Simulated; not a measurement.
# One crystal, many levels of theory: CaTiO3 (Perovskite), part 2 of 2

What gap does each level of theory give for CaTiO3 (Perovskite), and in what time?

Density functionals, hybrids and G0W0, plane waves, PAW. Known limits of the many-body steps: finite bands, screening cutoff and k mesh; no spin-orbit coupling in G0W0.

So far. Step 5 (G0W0@LDA, 4×2×4 mesh, 932 empty bands, screening to 150 …): Over all 18 irreducible mesh points the G0W0 gap is 4.057 eV, direct, at k = Γ. The LDA gap of this run on the mesh is 2.334 eV. Other states bound it: the two that bound the G0W0 gap lie 2.341 eV apart in LDA, so state for state the correction is 4.057 − 2.341 = +1.716 eV, while gap against gap it is 4.057 − 2.334 = +1.723 eV.

In doubt: masses and optical values from hybrid runs of this build are listed as unsure (steps 6, 7), which bears on the screening that GW takes from such a start.

## (7) G0W0@PBE0, 4×2×4 mesh, 433 empty bands, screening to 90 eV

This step: G0W0 on PBE0, plane waves, PAW.

input.yaml reads:

```yaml
crystal:
  lattice:
    - [5.44, 0.0, 0.0]
    - [0.0, 7.639, 0.0]
    - [0.0, 0.0, 5.38]
  atoms:
    - { symbol: Ca, position: [0.0356, 0.25, 0.00648] }
    - { symbol: Ca, position: [0.9644, 0.75, 0.99352] }
    - { symbol: Ca, position: [0.4644, 0.75, 0.50648] }
    - { symbol: Ca, position: [0.5356, 0.25, 0.49352] }
    - { symbol: Ti, position: [0.5, 0.0, 0.0] }
    - { symbol: Ti, position: [0.5, 0.5, 0.0] }
    - { symbol: Ti, position: [0.0, 0.0, 0.5] }
    - { symbol: Ti, position: [0.0, 0.5, 0.5] }
    - { symbol: O, position: [0.9839, 0.25, 0.5711] }
    - { symbol: O, position: [0.0161, 0.75, 0.4289] }
    - { symbol: O, position: [0.5161, 0.75, 0.0711] }
    - { symbol: O, position: [0.4839, 0.25, 0.9289] }
    - { symbol: O, position: [0.2888, 0.0373, 0.2897] }
    - { symbol: O, position: [0.7112, 0.5373, 0.7103] }
    - { symbol: O, position: [0.2112, 0.9627, 0.7897] }
    - { symbol: O, position: [0.7888, 0.4627, 0.2103] }
    - { symbol: O, position: [0.7112, 0.9627, 0.7103] }
    - { symbol: O, position: [0.2888, 0.4627, 0.2897] }
    - { symbol: O, position: [0.7888, 0.0373, 0.2103] }
    - { symbol: O, position: [0.2112, 0.5373, 0.7897] }
kpoints:
  mp_grid: { grid: [4, 2, 4] }
hamiltonian:
  xc: pbe0
scf:
  occupations: { method: fixed }
gw:
  n_empty_bands: 433
  ecut_chi: 90
  qp_bands: [v4, c4]
  qp_kpoints: band_edges
  screening: { model: contour_deformation }
```

On the command line:

```bash
dft run input.yaml --threads 24 --pin off --max-ram 82944MiB --backend cuda --events-out ev --progress --plain --runs-dir out --devices 1 --max-vram 78GiB
```

Numbers of over 12 decimals in the logs are rounded to 6 here.

The log of the run:

```text
GPUs: using 1 of 1 available (devices: 1).
[...]
Crystal: 20 atoms, lattice volume = 223.572 Å³
Basis set: ecut = 420 eV, 4351 PW (Γ)
Bands: 100, of which v1, the nominal top of the filled ones, is band 80 counted from 1 (79 counted from 0)
Symmetry: 8 space group operations
[...]
k-points: 18 of 32
[...]
11    81     13.4672   -13.3389    -5.9081   -19.9743  0.7749    14.2009    14.1945  root
    11    82     13.4672   -13.3389    -5.9081   -19.9743  0.7749    14.2009    14.1945  root
    11    83     13.5031   -13.4292    -5.8806   -20.0424  0.7746    14.2422    14.2356  root
[...]
17    81     13.3612   -13.5135    -5.8228   -20.0747  0.7758    14.1060    14.0995  root
    17    82     13.3612   -13.5135    -5.8228   -20.0747  0.7758    14.1060    14.0995  root
    17    83     13.3612   -13.5135    -5.8228   -20.0747  0.7758    14.1060    14.0995  root
    17    84     13.3612   -13.5135    -5.8228   -20.0747  0.7758    14.1060    14.0995  root
```

The job ended after 63 s (1 × NVIDIA GB200 (shared by 2 runs) with 24 threads of Arm Neoverse V2, shared host; peak memory 3.8 GiB; 3.1 min of CPU time).

This step gave:

```yaml
bands_summed: 513
rpa_eps_infinity_on_this_mesh_eigenvalues: 4.105, 4.124, 4.188
plane_waves_in_the_screening_matrix: 427
g0w0_gap_over_the_corrected_points: 4.629 eV
k_of_the_valence_top: 0, 0, 0
k_of_the_conduction_bottom: 0, 0, 0
starting_gap_on_the_mesh: 4.646 eV
z_at_the_valence_top: 0.7883
z_at_the_conduction_bottom: 0.7913
least_direct_g0w0_gap_over_the_corrected_points: 4.629 eV
```

Over all 18 irreducible mesh points the G0W0 gap is 4.629 eV, direct, at k = Γ. The PBE0 gap of this run on the mesh is 4.646 eV. The two states that bound the G0W0 gap lie that far apart at the start, so the correction of the gap is 4.629 − 4.646 = −0.017 eV. G0W0@PBE0 against G0W0@HSE06 with 513 bands: 4.629 − 4.365 = +0.264 eV, with the same mesh, files and cutoffs, and both edges at the same k points. The program's warnings for this run: coarse exchange mesh.

## (8) The ladder

Each gap is the least one over the points named; times are wall times on shared hosts, not benchmarks. A G0W0 time includes the run's own self-consistent start. Runs with listed points see these and the mesh alone, so an edge that moves elsewhere is missed. Rows marked * are further runs, not shown as steps, whose inputs differ from the G0W0 step on the same start in the columns given; solver thresholds can differ too. Rows marked ? have an edge level that the program doubts.

| level | mesh | files, cutoff | bands summed, screening | points | gap (eV) | valence top | conduction bottom | least direct gap (eV) | time |
| --- | --- | --- | --- | --- | --- | --- | --- | --- | --- |
| LDA | 4×4×4 | soft_2 PAW, 420 eV | - | mesh and path | 2.337 | Γ | Γ | 2.337 | 1.9 s |
| HSE06 | 4×2×4 | soft_2 PAW, 420 eV | - | mesh and listed points | 3.914 | Γ | Γ | 3.914 | 15 s |
| PBE0 | 4×2×4 | soft_2 PAW, 420 eV | - | mesh and listed points | 4.646 | Γ | Γ | 4.646 | 16 s |
| G0W0@LDA*? | 4×2×4 | soft_2 PAW, 420 eV | 233, 45 eV | all 18 irreducible mesh points | 4.274 | Γ | Γ | 4.274 | 10 s |
| G0W0@LDA* | 4×2×4 | soft_2 PAW, 420 eV | 513, 90 eV | all 18 irreducible mesh points | 4.039 | Γ | Γ | 4.039 | 17 s |
| G0W0@LDA | 4×2×4 | soft_2 PAW, 420 eV | 1012, 150 eV | all 18 irreducible mesh points | 4.057 | Γ | Γ | 4.057 | 46 s |
| G0W0@LDA* | 2×2×2 | soft_2 PAW, 420 eV | 513, 90 eV | all 8 irreducible mesh points | 3.974 | Γ | Γ | 3.974 | 4.3 s |
| G0W0@HSE06 | 4×2×4 | soft_2 PAW, 420 eV | 513, 90 eV | all 18 irreducible mesh points | 4.365 | Γ | Γ | 4.365 | 65 s |
| G0W0@PBE0 | 4×2×4 | soft_2 PAW, 420 eV | 513, 90 eV | all 18 irreducible mesh points | 4.629 | Γ | Γ | 4.629 | 63 s |

## (9) Outcome

- LDA, over mesh and path: 2.337 eV
- HSE06, over mesh and listed points: 3.914 eV
- PBE0, over mesh and listed points: 4.646 eV
- G0W0@LDA (1012 bands, 4×2×4), over all 18 irreducible mesh points: 4.057 eV
- G0W0@HSE06, over all 18 irreducible mesh points: 4.365 eV
- G0W0@PBE0, over all 18 irreducible mesh points: 4.629 eV
- known limits: finite bands, screening cutoff and k mesh; no spin-orbit coupling in G0W0

In words: The rows run from 2.337 eV (LDA) to 4.646 eV (PBE0). They differ in mesh, bands and screening cutoff of G0W0 and the points over which the gap was sought as well as in level, so only pairs that share these are like for like. PBE0 against HSE06: 4.646 − 3.914 = +0.732 eV, with the same mesh, files and cutoff, and both edges at the same k points. G0W0@HSE06 against G0W0@LDA with 513 bands: 4.365 − 4.039 = +0.326 eV, with the same mesh, files and cutoffs, and both edges at the same k points. G0W0@PBE0 against G0W0@HSE06 with 513 bands: 4.629 − 4.365 = +0.264 eV, with the same mesh, files and cutoffs, and both edges at the same k points. G0W0@LDA (1012 bands, 4×2×4) moves the gap of its own start on the mesh by 4.057 − 2.334 = +1.723 eV, with other states at the edges (they lie 2.341 eV apart at the start). Both edges that LDA shows over mesh and path lie at k points where levels were corrected. Levels at other points were not corrected, so a lower G0W0 gap elsewhere in the zone is not ruled out. G0W0@HSE06 moves the gap of its own start on the mesh by 4.365 − 3.914 = +0.451 eV, between the same two levels. Both edges that HSE06 shows over mesh and listed points lie at k points where levels were corrected. Levels at other points were not corrected, so a lower G0W0 gap elsewhere in the zone is not ruled out. G0W0@PBE0 moves the gap of its own start on the mesh by 4.629 − 4.646 = −0.017 eV, between the same two levels. Both edges that PBE0 shows over mesh and listed points lie at k points where levels were corrected. Levels at other points were not corrected, so a lower G0W0 gap elsewhere in the zone is not ruled out. For G0W0@LDA: from 233 bands and 45 eV to 1012 bands and 150 eV the gap moves by 4.057 − 4.274 = −0.217 eV (rung by rung 4.274, 4.039, 4.057 eV); bands and screening cutoff rise together, so their parts are not told apart. An edge row is in doubt in the run with 233 bands, so no limit is drawn and it is not known. The other G0W0 rows are shown at one basis each (513 bands), so their distance from the limit is not known here. With the 2×2×2 mesh in place of the 4×2×4 mesh and all else as in the G0W0@LDA row with 513 bands, the gap differs by 3.974 − 4.039 = −0.065 eV, and that of the start by 2.295 − 2.334 = −0.039 eV. For G0W0@PBE0: the program's warnings for this run: coarse exchange mesh. The G0W0 runs are scalar-relativistic. G0W0@LDA runs of this series with other atomic data on the same mesh, not shown as steps, give 4.036 eV (hard PAW, 930 eV, 513 bands, screening to 90 eV; the table's row with the same empty bands and screening cutoff has 4.039 eV); where bands and cutoffs differ too, the part of the files is not isolated.

[Paths, hosts, dates, memory and timing lines, banners, echoed tables and standing remarks are left out of the program output.]

[Logs are printed without paths, hosts, clocks, repeated set-up lines and the standing remarks that a program may print on its own settings, such as how far it seeks lower states.]

[Runs of the session that timed out or met a known fault of the program may be left out.]

[Cells called generated may have been cut or substituted from an entry of the Crystallography Open Database or the Materials Project.]

[Hosts, paths, dates, database ids (printed as entryN), source tags and the programs' standing remarks are cut or masked in the printed files.]

[Where an RPA ε∞ is given, it is that of the G0W0 mesh and is not shown converged in it. Names of k-points follow the symmetry that the program found, which can be lower than the space group named. Band edges on a path are those of the sampled points; other points can move an edge, and change direct to indirect where valleys lie close.]

[Hybrid gaps are those of their k-mesh and are not shown converged in it.]
